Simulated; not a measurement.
# ZnSe (Stilleite, F-43m): modes against uniaxial strain along [110], part 3 of 3

Wanted: the shifts of the zone-centre modes of ZnSe (Stilleite, F-43m) with strain.

DFT PBE, scalar-relativistic, plane waves, PAW; PAW set soft_1.

So far, highest optical mode at the zone centre (no LO-TO term) (cm⁻¹): step 4 (zone-centre response at rest) 195; step 6 (strain 4 %) 195.

## 7. Relaxation of a member: uniaxial strain of -4 % along [110] (continued)

Relaxation path:

```tsv
step	energy less that of the first step (eV)	largest force component (eV/Å)	pressure (GPa)	volume (Å³)
1	0.0000	0.0612	1.44	45.98
2	-0.0005	0.0318	1.17	46.17
3	-0.0006	0.0010	1.07	46.23
4	-0.0006	0.0001	1.07	46.23
5*	-0.0007	0.0001	1.07	46.23
```

Relaxation steps marked * repeat the geometry before them on a plane-wave basis chosen anew for their cell, so energy and pressure can jump there.

The run keeps the 4 symmetry operations that it works with, so distortions that break them were not tested.

```tsv
conventional cell, symmetrised	before	after	change
a (Å)	3.891	3.891	+0.0 %
b (Å)	4.054	4.054	+0.0 %
c (Å)	5.829	5.860	+0.5 %
volume (Å³/atom)	22.99	23.12	+0.5 %
```

Final coordinates:

```
Zn Se
1.0
    -0.05762    2.80928    2.93018
     2.80928   -0.05762    2.93018
     2.75166    2.75166    0.00000
Zn Se
1 1
Direct
  0.00342 0.00342 0.99658
  0.74658 0.74658 0.75342
```

Numbers from this step:

* pressure: 1.066 GPa
* gap on the k-mesh: 1.010 eV
* volume per atom: 23.12 Å³

The largest force component left is 0.082 meV/Å.

## 8. Zone-centre modes of the member: uniaxial strain of -4 % along [110]

The zone-centre modes follow for uniaxial strain of -4 % along [110].

input.yaml

```yaml
crystal:
  lattice:
    - [-0.0576158208, 2.8092777347, 2.9301834611]
    - [2.8092777347, -0.0576158208, 2.9301834611]
    - [2.751661914, 2.751661914, 0.0]
  atoms:
    - { symbol: Zn, position: [0.0034174458, 0.0034174458, -0.0034174458] }
    - { symbol: Se, position: [0.7465825542, 0.7465825542, 0.7534174458] }
kpoints:
  mp_grid: { grid: [12, 12, 12] }
hamiltonian:
  xc: pbe
  pseudopotentials: { kind: paw, paw: { folder: soft_1 } }
scf:
  occupations: { method: fixed }
output:
  eigenvalues: true
phonons:
  method: dfpt
```

On the command line:

```
> dft run input.yaml --threads 4 --pin off --max-ram 10240MiB --backend cpu --events-out ev --progress --plain --runs-dir out
```

Numbers of over 12 decimals in the logs are rounded to 6 here.

The program printed:

```text
[...]
Crystal: 2 atoms, lattice volume = 46.231 Å³
Basis set: ecut = 420 eV, 905 PW (Γ), exchange–correlation on 60×60×60 points (8 copies of the dense FFT grid, shifted against one another)
Bands: 18, of which v1, the nominal top of the filled ones, is band 14 counted from 1 (13 counted from 0)
Symmetry: 4 space group operations
k-points: 476 of 1728 (irreducible under 2 space group operations, time reversal used)
[...]
k-point 1: bands = [... 10 lower, 0.2038, 5.6399, 6.1987, 6.2595, 8.1298, 12.0411, 12.1941, 12.4155]
  k-point 2: bands = [... 10 lower, 0.2006, 4.5225, 6.0333, 6.0426, 8.7514, 12.1972, 12.3657, 12.6967]
  k-point 475: bands = [... 10 lower, 0.3420, 1.4912, 4.1497, 4.5769, 9.3394, 10.2134, 16.6629, 17.4809]
[...]
ASR residual: 1.266e-4 → 0.000e0 eV/Å²; symmetrization residual: 1.308e-6 eV/Å²
  ASR residual per site (eV/Å²): 1.16e-4 1.27e-4
  Γ frequencies (cm⁻¹): 0.00 0.00 0.00 196.29 201.47 202.48
[...]
[key lines of the parts left out:]
SCF converged after 10 iterations
Free energy (F): -8789.530016 eV
Fermi energy:    6.516688 eV
```

Wall time 44 s (4 threads of Arm Neoverse V2, shared host); peak memory 1.4 GiB.

This step gave:

```
sum-rule residual before enforcement                    : 1.27e-4 eV/Å²
highest optical mode at the zone centre (no LO-TO term) : 202.5 cm⁻¹
lowest optical zone-centre mode                         : 196.3 cm⁻¹
```

Without the LO-TO term. Patterns of degenerate modes are one choice out of their space. Modes at Γ, with each element's share of the kinetic energy:

```tsv
mode	frequency (cm⁻¹)	symmetry	Zn %	Se %
1	0.0	acoustic	45	55
2	0.0	acoustic	45	55
3	0.0	acoustic	45	55
4	196.3	B2	55	45
5	201.5	B1	55	45
6	202.5	A1	55	45
```

Without the LO-TO term the lowest optical mode is real, 196 cm⁻¹, and the highest lies at 202.5 cm⁻¹.

Between step 4 and this run (strain -4 %) the value for the highest optical mode at the zone centre (no LO-TO term) moves from 195 cm⁻¹ to 202 cm⁻¹ (+4 %).

## 9. All members side by side

The members are set side by side, also those not shown above.

Stress is positive in compression; energies are extrapolated to zero smearing, and E0 is that at rest; the edges not held and the atoms are relaxed in each cell. State of the crystal along the series:

```tsv
strain (%)	stress along the axis (GPa)	free strain along [-110] (%)	free strain along [001] (%)	E - E0 (meV/atom)	gap on mesh (eV)
-4	3.197	0.0202	2.228	9.318	1.01
-3	2.354	0.009489	1.684	5.16	1.055
-2	1.542	0.00291	1.131	2.259	1.093
-1	0.7578	9.21e-4	0.5733	0.5569	1.124
0	0.007081	0	0	0	1.15
1	-0.7225	0.01031	-0.5649	0.5287	1.108
2	-1.418	0.02039	-1.143	2.093	1.068
3	-2.084	0.03497	-1.728	4.634	1.03
4	-2.719	0.05404	-2.319	8.095	0.995
```

Without the LO-TO term; optical modes are counted from below at rest and tracked from member to member by their patterns, and modes that stay within 0.3 cm⁻¹ of each other stand once; labels, where given, are those at rest; the edges not held and the atoms are relaxed in each cell. Optical modes along the series:

```tsv
strain (%)	optical mode 1 T2, moving along [110] (cm⁻¹)	optical mode 2 T2, moving along [001] (cm⁻¹)	optical mode 3 T2, moving along [-110] (cm⁻¹)
-4	201.5	202.5	196.3
-3	200.3	200.4	195.7
-2	198.8	198.4	195.2
-1	196.9	196.5	194.8
0	194.6	194.6	194.6
1	191.9	192.8	194.5
2	188.9	191.1	194.6
3	185.5	189.4	194.8
4	181.7	187.9	195.1
```

Value and slope at zero strain of a cubic (a lower polynomial where under five rows exist) through the rows within 2 % of rest. Slopes at rest:

```tsv
mode	frequency (cm⁻¹)	shift per percent of strain (cm⁻¹)	shift per GPa of compressive stress (cm⁻¹)
optical mode 1 T2, moving along [110]	194.6	-2.48	3.35
optical mode 2 T2, moving along [001]	194.6	-1.84	2.49
optical mode 3 T2, moving along [-110]	194.6	-0.15	0.2
```

## 10. Outcome

```yaml
members: 9
highest_optical_mode_at_the_zone_centre_no_lo_to_term_at_rest: 194.6 cm⁻¹
young_s_modulus_along_110: 74.0 GPa
optical_mode_1_t2_moving_along_110_shift_per_percent: -2.48 cm⁻¹
optical_mode_2_t2_moving_along_001_shift_per_percent: -1.84 cm⁻¹
optical_mode_3_t2_moving_along_minus_110_shift_per_percent: -0.15 cm⁻¹
```

In words: The stress changes by 0.74 GPa for each percent, a Young’s modulus of 74 GPa along [110]. For each percent the free edges respond with 0.00 % along [-110] and -0.57 % along [001]. The strain lowers the symmetry: the level at 194.6 cm⁻¹ splits, into 201.5, 202.5 and 196.3 cm⁻¹ at -4 %. Within 2 % of rest optical mode 3 T2, moving along [-110] bends away from a straight line, so a single slope holds only near rest. The fastest shift in the table of slopes is -2.5 cm⁻¹ for each percent (optical mode 1 T2, moving along [110]), or 3.4 cm⁻¹ for each GPa of compressive stress. For small strain, the measured shift of a line that Raman or infrared light can see, divided by its slope, estimates the stress, if the state of stress is of this kind. For infrared-active modes these slopes hold for the transverse lines; longitudinal ones carry the field and shift otherwise. With the field response the log warns that the k mesh is coarse for the force constants too, so the frequencies are to be taken as unconverged. These are harmonic frequencies at zero temperature: anharmonic shifts, linewidths and thermal expansion are left out. Only the zone centre was solved, so an instability at another wavevector cannot show here.

[Logs are printed without paths, hosts, clocks, repeated set-up lines and the standing remarks that a program may print on its own settings, such as how far it seeks lower states.]

[Hosts, paths, dates, database ids (printed as entryN), source tags and the programs' standing remarks are cut or masked in the printed files.]
